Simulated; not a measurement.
# Elastic constants of diamond from (001) and (111) biaxial strain, and the out-of-plane response of a (111) layer

X-ray diffraction readily gives the lattice spacing along the normal of a strained diamond layer. To turn that spacing into an in-plane strain and a stress, one needs the ratio D = −ε⊥/ε∥ and the biaxial modulus M = σ∥/ε∥ for the orientation of the layer. The task is to find C₁₁, C₁₂ and C₄₄ from computed layers of two orientations, and from them D for (111).

The strains are counted from the relaxed cell below. Its starting structure came from the Crystallography Open Database.

| quantity | symbol | value | unit | origin |
| --- | --- | --- | --- | --- |
| cubic lattice constant of the unstrained cell, relaxed with LDA | a_0 | 3.5315 | Å | computed [1] |

[1] Computed: unnamed code, plane waves and PAW, LDA.

## Student's solution (contains an error)

I use the (001) series.

Series under biaxial strain in the (001) plane: imposed strain ε, free strain ε′ (along the normal) and mean in-plane stress σ (tension positive), both from their values at ε = 0 (computed: unnamed code, plane waves and PAW, LDA, atoms relaxed at each strain):

| ε (%) | ε′ (%) | σ (GPa) | ε² | ε·ε′ | ε·σ |
| --- | --- | --- | --- | --- | --- |
| −1.0 | 0.271 | −12.591 | 1.00 | −0.271 | 12.591 |
| 1.0 | −0.268 | 11.694 | 1.00 | −0.268 | 11.694 |
| sum |  |  | 2.00 | −0.539 | 24.285 |

The slopes through the origin are, with a factor 100 because the strain is in per cent:

D₀₀₁ = −Σεε′/Σε² = 0.539/2.00 = 0.2695

M₀₀₁ = Σεσ/Σε² = 100 × 24.285/2.00 = 1214 GPa

From D₀₀₁ = 2C₁₂/C₁₁ and M₀₀₁ = C₁₁ + C₁₂ − 2C₁₂²/C₁₁:

C₁₁ = M₀₀₁/(1 + D₀₀₁/2 − D₀₀₁²/2) = 1214/(1 + 0.2695/2 − 0.2695²/2) = 1105 GPa

C₁₂ = D₀₀₁C₁₁/2 = 0.2695 × 1105/2 = 148.9 GPa

The shear constant follows from these two:

C₄₄ = (C₁₁ − C₁₂)/2 = (1105 − 148.9)/2 = 478.1 GPa

The (111) layer then responds like the (001) layer, with D₁₁₁ = 0.2695, and the second series is not needed.

## Cubic symmetry leaves C₄₄ free

*Tutor's comments.* C₁₁ and C₁₂ are right. The error is the line for C₄₄, which is the condition for an isotropic solid. Cubic symmetry makes the three cube axes equivalent, but it does not make a cube axis equivalent to a body diagonal, so C₄₄ is a third independent constant.

The last sentence of the solution should have raised the alarm. It claims that both orientations have the same D and the same M, and the second series can check that at once. At +1 % strain the (111) layer carries 12.630 GPa, the (001) layer 11.694 GPa.

## The (001) layer

The solution quoted its two laws without proof. In cube axes Hooke's law reads

σ_xx = C₁₁ε_xx + C₁₂(ε_yy + ε_zz), and cyclically

σ_yz = 2C₄₄ε_yz, and cyclically

For (001), ε_xx = ε_yy = ε∥ and ε_zz = ε⊥. The surface is free, so

σ_zz = 2C₁₂ε∥ + C₁₁ε⊥ = 0, hence D₀₀₁ = 2C₁₂/C₁₁

σ_xx = (C₁₁ + C₁₂)ε∥ + C₁₂ε⊥, hence M₀₀₁ = C₁₁ + C₁₂ − 2C₁₂²/C₁₁

Putting C₁₂ = D₀₀₁C₁₁/2 into the second gives M₀₀₁ = C₁₁(1 + D₀₀₁/2 − D₀₀₁²/2), as used.

Linear elasticity is an approximation at 1 % strain. Third-order elastic constants add a term bε² to the stress. In the least-squares slope Σεσ/Σε² this term contributes bΣε³, which vanishes for a pair of strains ±ε. The same holds for ε′.

Differentiating ln C₁₁ at fixed M₀₀₁ shows how an error in D₀₀₁ spreads:

∂ln C₁₁/∂ln D = D(D − ½)/(1 + D/2 − D²/2) = 0.2695 × (0.2695 − 0.5)/(1 + 0.2695/2 − 0.2695²/2) = −0.057

C₁₁ hardly feels D₀₀₁, while C₁₂ follows it almost in proportion.

## The (111) layer

Let n = (1,1,1)/√3 be the normal. The strain is ε∥ in the plane and ε⊥ along n, so in cube axes

ε_ij = ε∥δ_ij + (ε⊥ − ε∥)/3

All diagonal strains equal (2ε∥ + ε⊥)/3, and all off-diagonal ones equal (ε⊥ − ε∥)/3. With 3B = C₁₁ + 2C₁₂, where B is the bulk modulus, every diagonal stress is s and every off-diagonal stress is t:

s = 3B(2ε∥ + ε⊥)/3

t = 2C₄₄(ε⊥ − ε∥)/3

Along n the stress is Σn_iσ_ijn_j = s + 2t. For a unit vector m in the plane, m_x + m_y + m_z = 0, so the products m_im_j with i ≠ j sum to −1 and the stress is s − t. Setting s + 2t = 0 gives

D₁₁₁ = 2(3B − 2C₄₄)/(3B + 4C₄₄)

The in-plane stress is then −3t = 2C₄₄(1 + D₁₁₁)ε∥, so

M₁₁₁ = 6C₄₄(3B)/(3B + 4C₄₄)

In the isotropic limit, C₄₄ = (C₁₁ − C₁₂)/2, the first formula falls back to 2C₁₂/C₁₁, which is the student's result.

## C₄₄ and the predicted strain ratio

Series under biaxial strain in the (111) plane: imposed strain ε, free strain ε′ (along the normal) and mean in-plane stress σ (tension positive), both from their values at ε = 0 (computed: unnamed code, plane waves and PAW, LDA, atoms relaxed at each strain):

| ε (%) | ε′ (%) | σ (GPa) | ε² | ε·ε′ | ε·σ |
| --- | --- | --- | --- | --- | --- |
| −1.0 | 0.117 | −13.832 | 1.00 | −0.117 | 13.832 |
| 1.0 | −0.113 | 12.630 | 1.00 | −0.113 | 12.630 |
| sum |  |  | 2.00 | −0.230 | 26.462 |

The slopes are

D₁₁₁ = 0.230/2.00 = 0.1150

M₁₁₁ = 100 × 26.462/2.00 = 1323 GPa

The first is set aside as the test. The (001) constants give

3B = 1105 + 2 × 148.9 = 1403 GPa

Solving the law for M₁₁₁ for the shear constant:

C₄₄ = M₁₁₁(3B)/(6(3B) − 4M₁₁₁) = 1323 × 1403/(6 × 1403 − 4 × 1323) = 593.8 GPa

The atoms were relaxed in each strained cell, so this is the relaxed constant, the one a sound wave measures. The predicted ratio is

D₁₁₁* = 2 × (1403 − 2 × 593.8)/(1403 + 4 × 593.8) = 2 × 215.4/3778 = 0.114

The Zener ratio, which is one for an isotropic solid, is

A_Z = 2C₄₄/(C₁₁ − C₁₂) = 2 × 593.8/(1105 − 148.9) = 1.24

Diamond is thus stiffer along [111] than along [001].

## Two different tests

| quantity | estimate | reference | unit | estimate less reference |
| --- | --- | --- | --- | --- |
| ratio −ε⊥/ε∥ of the (111) layer | 0.114 | 0.115 (a) | – | −0.0010 (−0.9 %) |
| C₁₁, against measurement | 1105 | 1075 (b) | GPa | +30 (+2.8 %) |
| C₁₂, against measurement | 148.9 | 125.3 (c) | GPa | +23.6 (+18.8 %) |
| C₄₄, against measurement | 593.8 | 575.2 (d) | GPa | +19 (+3.2 %) |
| lattice constant of the unstrained cell, against measurement (context: the zero of strain) | 3.5315 | 3.5664 (e) | Å | −0.035 (−1.0 %) |

(a) Full calculation: unnamed code, plane waves and PAW, LDA, atoms relaxed at each strain, slopes through the origin as in the table.

(b) Measured: "Elastic and mechanical softening in boron-doped diamond" (2017, PubMed Central 5324052); GHz-ultrasonic interferometry; natural type Ia single crystal; literature value for natural type Ia diamond; stated uncertainty 0.037 %.

(c) Measured: "Elastic and mechanical softening in boron-doped diamond" (2017, PubMed Central 5324052); GHz-ultrasonic interferometry; natural type Ia single crystal; literature value for natural type Ia diamond; stated uncertainty 0.80 %.

(d) Measured: "Elastic and mechanical softening in boron-doped diamond" (2017, PubMed Central 5324052); GHz-ultrasonic interferometry; natural type Ia single crystal; literature value for natural type Ia diamond; stated uncertainty 0.052 %.

(e) Measured: "Superconductivity in diamond" (2004, arXiv:cond-mat/0404156); X-ray diffraction; undoped diamond, literature reference value; Literature comparison value quoted in a figure caption; measurement temperature and sample not stated.

The first row compares the prediction with the strain ratio found directly in the (111) runs. Residual stresses of about a hundredth of a GPa leave roughly 0.001 of doubt in D, so the two values agree.

What this proves is limited. The sum of the three normal stresses is 2M₁₁₁ε∥, and by cubic symmetry it is also 3B(2 − D₁₁₁)ε∥. Hence D₁₁₁ = 2(1 − M₁₁₁/3B), and C₄₄ drops out. The agreement shows that both series contain the same bulk modulus and that the algebra is sound. It does not test LDA.

The measured constants do. They are ultrasonic literature values for natural type Ia diamond, and all three computed constants lie above them. The large relative miss in C₁₂ does not come from the relaxation: D₀₀₁ would have to be wrong by about 0.05, far more than its numerical doubt.

## Stretching and bending the bonds of diamond

The combination C₁₁ − C₁₂ is 956.1 GPa computed and, from the measured constants in the table, about 950 GPa, which is agreement within one per cent. The misses in C₁₁ and C₁₂ are therefore mostly a common shift, and they add up to an excess of about 6 % in 3B.

This separates two kinds of stiffness. Uniform compression shortens the bonds and keeps the tetrahedral angles. The shear governed by C₁₁ − C₁₂ leaves the bond lengths unchanged to first order and alters only the angles. LDA thus describes the bending of the bonds well here and makes them too stiff against stretching. C₄₄ involves both, and its miss of about 3 % lies in between.

A likely cause is the computed cell, which is 1.0 % too small. The (001) table shows the size of such an effect: the stresses at −1 % and +1 % differ in magnitude by about 0.90 GPa, so the slope at −1 % is some 90 GPa, or 7 %, above that at zero. That strain is biaxial, so the argument gives only an order of magnitude, but it is enough to cover the misses in C₁₁ and C₄₄. The neglect of vibrations, which soften the real crystal by a per cent or a few, acts in the same direction.

For a (111) layer, the computed answer is a contraction along the normal of 0.114 times the in-plane stretch, less than half the (001) value. It is small because 3B and 2C₄₄ nearly cancel, and this makes it delicate: one per cent in the ratio 3B/C₄₄ changes D₁₁₁ by about 6 %. Since LDA overestimates 3B more than C₄₄, the computed ratio is probably 15 to 20 % too high for real diamond. For converting measured spacings, the measured constants should go into the same formula.

Wall times in the study that this comes from, which may hold more runs than are used here (LDA, C, 2 atoms, cutoff 420 eV), all on 4 threads of Arm Neoverse N1, shared host:

| run | k-mesh | runs | wall time |
| --- | --- | --- | --- |
| cell relaxation | 10×10×10 | 1 | 1.1 s |
| cell relaxation | 12×12×12 | 18 | 0.82 to 5 s each |
| DFPT phonons | 12×12×12 | 17 | 9.8 to 30 s each |
